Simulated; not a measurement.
# V_F (0) in a 64-atom cell of BaSnF6 (R-3), part 2 of 2

One charge state (0) of a vacancy in BaSnF6 (R-3), run in a cell of 64 host atoms with 1 F taken out.

Plane-wave PAW DFT, PBEsol; relaxation and single points of a defect supercell.

So far: The starting structure; Relaxation, PBEsol.

**3. Single point on the relaxed structure**

Level of this step: plane-wave PAW DFT, PBEsol; single point of a neutral defect supercell on the structure relaxed with PBEsol.

The relaxed structure is kept and the sampling changed to a 2×2×2 shifted mesh. This run also reports how far each state near the gap is spread, and the spin density at the nuclei.

The sampling is now a 2×2×2 shifted mesh.

q0_M1.point/input.yaml reads:

```yaml
crystal:
  checkpoint: "../q0_M1.relax.run"
  host: checkpoint
basis:
  ecutwfc: 420
  xc_grid: 2
hamiltonian:
  xc: pbesol
kpoints:
  mp_grid: { grid: [2, 2, 2], shift: [0.5, 0.5, 0.5] }
magnetization:
  spin_polarized: true
  initial_magnetization: 1
  spin_locking: { lock_magnetization: hard }
scf:
  occupations: { method: fermi_dirac, width: 0.01 }
  max_iter: 100
output:
  forces: true
  eigenvalues: true
  charged_corrections:
    epsilon: [2.44, 2.44, 2.55]
    static_epsilon: [10.54, 10.54, 10.08]
    defect_position: [0.62931, 0.585109, 0.284275]
  eigenstates: { localisation: true }
  populations: true
  efg: {}
checkpoint:
  read: "../q0_M1.relax.run"
  write: "../q0_M1.point.run"
  compress: false
  write_wavefunctions: false
  write_every: 100000
```

The run is started by

```bash
$ dft run input.yaml --threads 4 --pin off --max-ram 7536MiB --backend cpu --events-out ev --progress --plain --runs-dir out
```

Numbers of over 12 decimals in the logs are rounded to 6 here.

Output:

```text
[...]
crystal.checkpoint: the structure is that of <dir>, a `relax` run, at its step 5: its result, under pbesol at a charge of 0 e; 63 atoms read, 0 with a starting moment; crystal.structure_sha256 for this input is
Sn, Ba: output.efg is read without spin–orbit coupling, which moves field gradients at and beside such atoms by some per cent and up to a factor of two; PAW files take it under magnetization.noncollinear and magnetization.spin_orbit
[...]
Crystal: 63 atoms, lattice volume = 935.830 Å³
Basis set: ecut = 420 eV, 18341 PW (Γ), exchange–correlation on 144×144×144 points (8 copies of the dense FFT grid, shifted against one another)
Bands: 324, of which v1, the nominal top of the filled ones, is band 261 counted from 1 (260 counted from 0)
Symmetry: 1 space group operations
[...]
k-points: 4 of 8 (time reversal used)
[...]
Stability of the state it starts from, as read at its close in the collinear treatment: not read negative (Ritz values of 1 − χ₀K, real part plus size of imaginary part, from 1.1 to 1.1, by its mixing steps under no symmetry); [...]
Starting moments: Σ|m| = 1 μB on 63 of 63 sites; this step starts from the density that it was given
[...]
iter 1 solved again at ethr=4.94e-8 eV; its pass at ethr=3.10e-3 eV (dr2=2.57e-4 eV) is discarded
[...]
SCF iter   5: F=-132181.782104 eV  HF=-132181.782104 eV  |F-HF|=8.00e-9  |Δ(HF+E_count)|=  9.60e-10  Δρ=7.78e-7 (↑7.71e-7 ↓7.78e-7)  dr2=1.49e-8  dr2_m=2.68e-10  M=1.000 μB ∫|m|=1.074 μB  ethr=1.33e-11  ⟨swp⟩=4.6  Hψ=7333  notcnv=0
SCF 1 converged in 5 iterations: F = -132181.782104 eV  dr2 = 1.49e-8
[...]
SCF converged after 5 iterations
Magnetization: 1.0000 μB (261.0000 up, 260.0000 down)
Absolute magnetization: 1.0472 μB (∫|ρ↑−ρ↓|, with the PAW one-centre terms)
[...]
Per-site moments (μB) at R_I (Å): [(0.000148011, 1.136356), (7.648209501692596e-5, 0.814884), (6.45742808659185e-5, 0.822073), [... 60 left out ...]
Free energy (F): -132181.782104 eV
[...]
Internal energy: -132181.782104 eV  (E = F + TS)
E sigma→0 (E₀):  -132181.782104 eV
Fermi energy:    6.967327 (↑ 7.722406, ↓ 5.403881) eV
[...]
--- Forces (eV/Å), atoms counted from 1 ---
  atom   1  Ba     0.00024954    -0.00052174    -0.00042004
  atom   2  Sn     0.00055205    -0.00144605    -0.00249688
  [... 4 atoms left out ...]
  atom   7  F      0.00310014     0.00420709     0.00444870
  [... 13 atoms left out ...]
  atom  21  F      0.00210948    -0.00262611     0.00030152
  [... 16 atoms left out ...]
  atom  38  F     -0.00100721     0.00297377    -0.00354504
  [... 10 atoms left out ...]
  atom  49  Ba     0.00795699    -0.00395649    -0.00354752
  atom  50  Sn     0.01516851     0.01675219     0.01644803
  atom  51  F     -0.00692302    -0.01047634     0.00132149
  atom  52  F      0.00028682     0.00219780    -0.00652810
  atom  53  F      0.00123834    -0.00117077     0.00449849
  [... 1 atom left out ...]
  atom  55  F      0.00840172     0.00148725    -0.00429343
  atom  56  Ba    -0.00320493     0.00158386    -0.00216693
  [... 7 atoms left out ...]
  max |Σ_I F_I| component: 5.66e-5 eV/Å
--- PAW observables at the nuclei: V_zz in 10²¹ V/m², potentials from the cell's mean, atoms counted from 1 ---
  [... 12 lines on atoms farther from the defect left out ...]
  atom   7  F  V_zz =   +11.639152   η = 0.3399   by run symmetry: allowed
            electrostatic potential = -738.332094 V   contact ρ = 3110.194146 e/Å³   contact ρ_s (e/Å³): all electrons +0.013272, valence +0.014618
  [... 26 lines on atoms farther from the defect left out ...]
  atom  21  F  V_zz =   +11.411596   η = 0.2008   by run symmetry: allowed
[...]
atom  38  F  V_zz =   +10.918347   η = 0.2292   by run symmetry: allowed
[...]
atom  49  Ba V_zz =    +7.370673   η = 0.4258   by run symmetry: allowed
[...]
atom  50  Sn V_zz =    -5.245287   η = 0.8962   by run symmetry: allowed
[...]
atom  51  F  V_zz =    +9.350916   η = 0.4247   by run symmetry: allowed
[...]
atom  52  F  V_zz =    +9.141279   η = 0.4569   by run symmetry: allowed
[...]
atom  53  F  V_zz =    +9.238767   η = 0.4449   by run symmetry: allowed
[...]
atom  55  F  V_zz =    +9.473349   η = 0.4796   by run symmetry: allowed
[...]
atom  56  Ba V_zz =    -5.271745   η = 0.5404   by run symmetry: allowed
[...]
--- Band table (eV; the first three rows and the last of 8) ---
[...]
[... further k-points left out ...]
--- Löwdin populations: 63 sites ---
  site symbol       q [e]    m [muB]
     0     Ba      8.1809     0.0019
     1     Sn     12.0549     0.0001
  [... 4 atoms left out ...]
     6      F      7.5697     0.0005
  [... 13 atoms left out ...]
    20      F      7.5699     0.0035
  [... 16 atoms left out ...]
    37      F      7.5751     0.0022
  [... 10 atoms left out ...]
    48     Ba      8.1883     0.0140
    49     Sn     12.5403     0.5754
    50      F      7.5802     0.0866
    51      F      7.5837     0.0793
    52      F      7.5838     0.0776
  [... 1 atom left out ...]
    54      F      7.5801     0.0840
    55     Ba      8.1803     0.0093
  [... 7 atoms left out ...]
  spilling = 0.005477 (of n_electrons = 521.000000)
```

The job ended after 3.5 min (4 threads of Arm Neoverse V2, shared host; peak memory 5.7 GiB).

Under PBEsol at a 2×2×2 shifted mesh the largest force component on this structure is 0.02 eV/Å.

From eigenstates.tsv, first k-point; energies on the run's zero. The participation number counts the atoms that a state is spread over, of 63; bands count from 0.

| spin | band | energy (eV) | occupation | participation | largest share on | share |
| --- | --- | --- | --- | --- | --- | --- |
| down | 254 | 3.147 | 1.00 | 18.9 | F51 | 0.13 |
| down | 255 | 3.175 | 1.00 | 21.4 | F54 | 0.13 |
| down | 256 | 3.178 | 1.00 | 18.8 | F54 | 0.12 |
| down | 257 | 3.228 | 1.00 | 8.1 | F52 | 0.24 |
| down | 258 | 3.285 | 1.00 | 9.8 | F53 | 0.16 |
| down | 259 | 3.401 | 1.00 | 6.7 | F55 | 0.26 |
| down | 260 | 7.412 | 0.00 | 4.3 | Sn50 | 0.43 |
| down | 261 | 9.036 | 0.00 | 43.1 | Sn2 | 0.06 |
| down | 262 | 9.349 | 0.00 | 23.9 | Sn57 | 0.11 |
| down | 263 | 9.373 | 0.00 | 24.9 | Sn18 | 0.11 |
| down | 264 | 9.481 | 0.00 | 15.4 | Sn10 | 0.19 |
| up | 255 | 3.137 | 1.00 | 13.1 | F52 | 0.15 |
| up | 256 | 3.167 | 1.00 | 25.4 | F53 | 0.09 |
| up | 257 | 3.185 | 1.00 | 13.5 | F52 | 0.20 |
| up | 258 | 3.238 | 1.00 | 11.7 | F54 | 0.16 |
| up | 259 | 3.342 | 1.00 | 8.1 | F55 | 0.21 |
| up | 260 | 6.530 | 1.00 | 4.1 | Sn50 | 0.44 |
| up | 261 | 9.026 | 0.00 | 43.1 | Sn2 | 0.06 |
| up | 262 | 9.344 | 0.00 | 23.9 | Sn57 | 0.11 |
| up | 263 | 9.369 | 0.00 | 24.7 | Sn18 | 0.11 |
| up | 264 | 9.479 | 0.00 | 15.4 | Sn10 | 0.19 |
| up | 265 | 9.521 | 0.00 | 25.7 | Sn2 | 0.10 |

Under PBEsol at the first k-point of a 2×2×2 shifted mesh, the highest filled state is spin up, spread over 4 of 63 atoms, and the lowest empty one, 0.88 eV above it, is spin down, spread over 4 of 63 atoms.

Löwdin populations of the atoms near the centre, and their excess over far atoms of the same element, which can also hold differences between inequivalent host sites (the log counts sites from 0):

```
atom  distance from the centre (Å)  electrons  excess
Sn50                          1.86     12.540   0.483
 F38                          2.54      7.575   0.008
 F21                          2.61      7.570   0.003
 F51                          2.64      7.580   0.013
 F55                          2.64      7.580   0.013
  F7                          2.76      7.570   0.003
Ba56                          2.94      8.180  -0.002
Ba49                          3.01      8.188   0.006
```

The largest moments in the atoms' spheres: Sn50 0.10, F51 0.09, F55 0.09, F52 0.08, F53 0.08, F54 0.01 μB.

Isotropic hyperfine couplings from the contact spin densities (Fermi contact term with core polarisation, no dipolar part), the largest:

| atom | isotope | distance from the centre (Å) | contact spin density (e/Å³) | A (MHz) |
| --- | --- | --- | --- | --- |
| Sn50 | 119Sn | 1.86 | 66.1 | -16425.5 |
| F55 | 19F | 2.64 | 0.654 | 407.9 |
| F51 | 19F | 2.64 | 0.645 | 402.3 |
| F53 | 19F | 3.05 | 0.587 | 365.7 |
| F52 | 19F | 3.05 | 0.576 | 359.0 |
| F21 | 19F | 2.61 | 0.0870 | 54.2 |
| F54 | 19F | 3.87 | 0.0654 | 40.8 |
| Sn18 | 119Sn | 4.19 | 0.160 | -39.8 |
| F59 | 19F | 3.07 | 0.0519 | 32.4 |
| Sn57 | 119Sn | 4.60 | 0.108 | -26.9 |

**4. One more run at this charge**

A result that moves with a numerical setting isn't converged in it, so settings are changed against the first run's last step.

q0_M1.try0/input.yaml reads:

```yaml
crystal:
  lattice:
    - [7.42103056, 4.28453396, 4.90544126]
    - [-7.42103056, 4.28453396, 4.90544126]
    - [0.0, -8.56906801, 4.90544117]
  atoms:
    - { symbol: Ba, position: [-0.00280574, -0.00306536, 0.00445175] }
    - { symbol: Sn, position: [0.25128563, 0.25175744, 0.24999931] }
[... 4 atom lines left out ...]
    - { symbol: F, position: [0.3771258, 0.41629558, 0.22014258] }
[... 13 atom lines left out ...]
    - { symbol: F, position: [0.42398067, 0.70308437, 0.36134282] }
[... 16 atom lines left out ...]
    - { symbol: F, position: [0.7052428, 0.38782038, 0.40131086] }
[... 1 atom line left out ...]
    - { symbol: F, position: [0.58595731, 0.29130793, 0.12375836] }
[... 8 atom lines left out ...]
    - { symbol: Ba, position: [0.49736186, 0.50104569, -0.01196494] }
    - { symbol: Sn, position: [0.74460928, 0.74113001, 0.25758252] }
    - { symbol: F, position: [0.77596378, 0.61754428, 0.08230702] }
    - { symbol: F, position: [0.92735932, 0.72217072, 0.37717096] }
    - { symbol: F, position: [0.72025975, 0.8844566, 0.42095457] }
[... 1 atom line left out ...]
    - { symbol: F, position: [0.57523553, 0.77348899, 0.12604456] }
    - { symbol: Ba, position: [0.49111153, 0.49503053, 0.51043895] }
[... 2 atom lines left out ...]
    - { symbol: F, position: [0.78158594, 0.63137459, 0.58146702] }
[... 3 atom lines left out ...]
    - { symbol: F, position: [0.58137038, 0.78313052, 0.62778075] }
  host:
    repeats: [2, 2, 2]
    atoms:
      - { symbol: Ba, position: [0.0, 0.0, 0.0] }
      - { symbol: Sn, position: [0.5, 0.5, 0.5] }
      # ... 6 more atoms of the perfect host
basis:
  ecutwfc: "58.8 Ry"
  xc_grid: 2
hamiltonian:
  xc: pbesol
kpoints:
  mp_grid: { grid: [1, 1, 1], shift: [0.25, 0.25, 0.25] }
magnetization:
  spin_polarized: true
  initial_magnetization: 1
  spin_locking: { lock_magnetization: hard }
scf:
  occupations: { method: tetrahedron_uncorrected }
  max_iter: 100
output:
  forces: true
  eigenvalues: true
  charged_corrections:
    epsilon: [2.44, 2.44, 2.55]
    static_epsilon: [10.54, 10.54, 10.08]
    defect_position: [0.62931, 0.585109, 0.284275]
```

Output:

```text
[...]
Warning: scf.occupations.method: one k-point leaves the tetrahedra no width, so the bands are filled by fermi_dirac at 0.0002 eV. [...]
[...]
Crystal: 63 atoms, lattice volume = 935.830 Å³
Basis set: ecut = 800.014756 eV, 47957 PW (Γ), exchange–correlation on 192×192×192 points (8 copies of the dense FFT grid, shifted against one another)
Bands: 324, of which v1, the nominal top of the filled ones, is band 261 counted from 1 (260 counted from 0)
Symmetry: 1 space group operations
[...]
k-points: 1
[...]
Starting moments: Σ|m| = 1 μB on 63 of 63 sites
[...]
SCF iter   1: F=—  HF=-132217.749651 eV  |F-HF|=—  |Δ(HF+E_count)|=         —  Δρ=5.52e-2 (↑5.48e-2 ↓5.52e-2)  dr2=9.93e1  dr2_m=1.85e-1  M=1.000 μB ∫|m|=1.094 μB  β_m=0.30  ethr=3.10e-3  ⟨swp⟩=11.0  Hψ=3914  notcnv=0  defer=88
[...]
SCF iter  12: F=-132182.138592 eV  HF=-132182.138592 eV  |F-HF|=2.19e-8  |Δ(HF+E_count)|=   2.09e-7  Δρ=9.00e-7 (↑8.55e-7 ↓9.00e-7)  dr2=3.47e-8  dr2_m=8.85e-11  M=1.000 μB ∫|m|=1.072 μB  ethr=1.92e-11  ⟨swp⟩=24.0  Hψ=5965  notcnv=0
SCF 1 converged in 12 iterations: F = -132182.138592 eV  dr2 = 3.47e-8
[...]
SCF converged after 12 iterations
[...]
Magnetization: 1.0000 μB (261.0000 up, 260.0000 down)
Absolute magnetization: 1.0455 μB (∫|ρ↑−ρ↓|, with the PAW one-centre terms)
[...]
Per-site moments (μB) at R_I (Å): [(0.000145012, 1.136356), (4.878082300628208e-5, 0.814883), (7.881344045660248e-5, 0.822073), [... 60 left out ...]
Free energy (F): -132182.138592 eV
[...]
Internal energy: -132182.138592 eV  (E = F + TS)
E sigma→0 (E₀):  -132182.138592 eV
Fermi energy:    6.975607 (↑ 7.780447, ↓ 5.410104) eV
[...]
--- Forces (eV/Å), atoms counted from 1 ---
  atom   1  Ba     0.00000053    -0.00146553    -0.00065117
  atom   2  Sn     0.00058869    -0.00099936    -0.00255880
  [... 4 atoms left out ...]
  atom   7  F      0.00308141    -0.00077534     0.00113185
  [... 13 atoms left out ...]
  atom  21  F     -0.00276160    -0.00074982    -0.00137444
  [... 16 atoms left out ...]
  atom  38  F      0.00345203     0.00526678    -0.00570811
  [... 10 atoms left out ...]
  atom  49  Ba     0.00797997    -0.00392799    -0.00221811
  atom  50  Sn     0.01556892     0.01347414     0.01483829
  atom  51  F     -0.00607771    -0.00779021     0.00184926
  atom  52  F      0.00131866     0.00468719    -0.00571820
  atom  53  F      0.00095127    -0.00120405     0.00511190
  [... 1 atom left out ...]
  atom  55  F      0.00611344     0.00244693    -0.00356837
  atom  56  Ba    -0.00328834     0.00248587    -0.00113791
  [... 7 atoms left out ...]
  max |Σ_I F_I| component: 2.15e-5 eV/Å
--- Band table (eV) ---
[...]
```

It took 2.4 min on 4 threads; peak memory 4.7 GiB.

The run converged with other settings, drawn as a test and not checked for convergence; the results below rest on the first set.

What was changed: basis.ecutwfc = "58.8 Ry" (was 420) and scf.occupations.method = "tetrahedron_uncorrected" (was "fixed").

Its energy stands 0.364 eV below that of the sound run.

**5. Outcome**

```
charge                                                                 : 0
total moment                                                           : 1.00 μB, locked in the input
energy gained in the first finished relaxation of this state as set up : 1.07 eV, from the randomly displaced start
largest displacement from the ideal sites                              : 0.25 Å
atoms nearest to the centre                                            : Sn 1.86, F 2.54, F 2.61, F 2.64, F 2.64, F 2.76 Å
highest filled state at the first k-point                              : spin up, spread over 4 of 63 atoms
lowest empty state at the first k-point                                : 0.88 eV above it, spin down, spread over 4 of 63 atoms
largest contact hyperfine coupling                                     : -16426 MHz (119Sn, Sn50)
```

In words: At charge 0 the cell relaxes by 1.07 eV from its start (a figure that depends in part on that start) in its first finished relaxation; after the last one (PBEsol) atoms stand up to 0.25 Å from the ideal sites; at the first k-point the highest filled state is spread over 4 of 63 atoms and the lowest empty one lies 0.88 eV above it. The energy fell by 1.068 eV from the randomly displaced start; against the sites as typed, F38 ends farthest off, by 0.25 Å, once the mean shift is taken out. Limits: PBEsol makes the gap too small and tends to spread out bound carriers; spin–orbit coupling, which can matter with heavy atoms, is left out.

[Logs are printed without paths, hosts, clocks, repeated set-up lines and the standing remarks that a program may print on its own settings, such as how far it seeks lower states.]

[Hosts, paths, dates, database ids (printed as entryN), source tags and the programs' standing remarks are cut or masked in the printed files.]

[A defect's name tells the site on which it was built; relaxed atoms can leave that site.]

[For some hosts the program warned that the k-mesh of the response run may be too coarse for force constants and the static dielectric constant; such warnings are not shown here.]
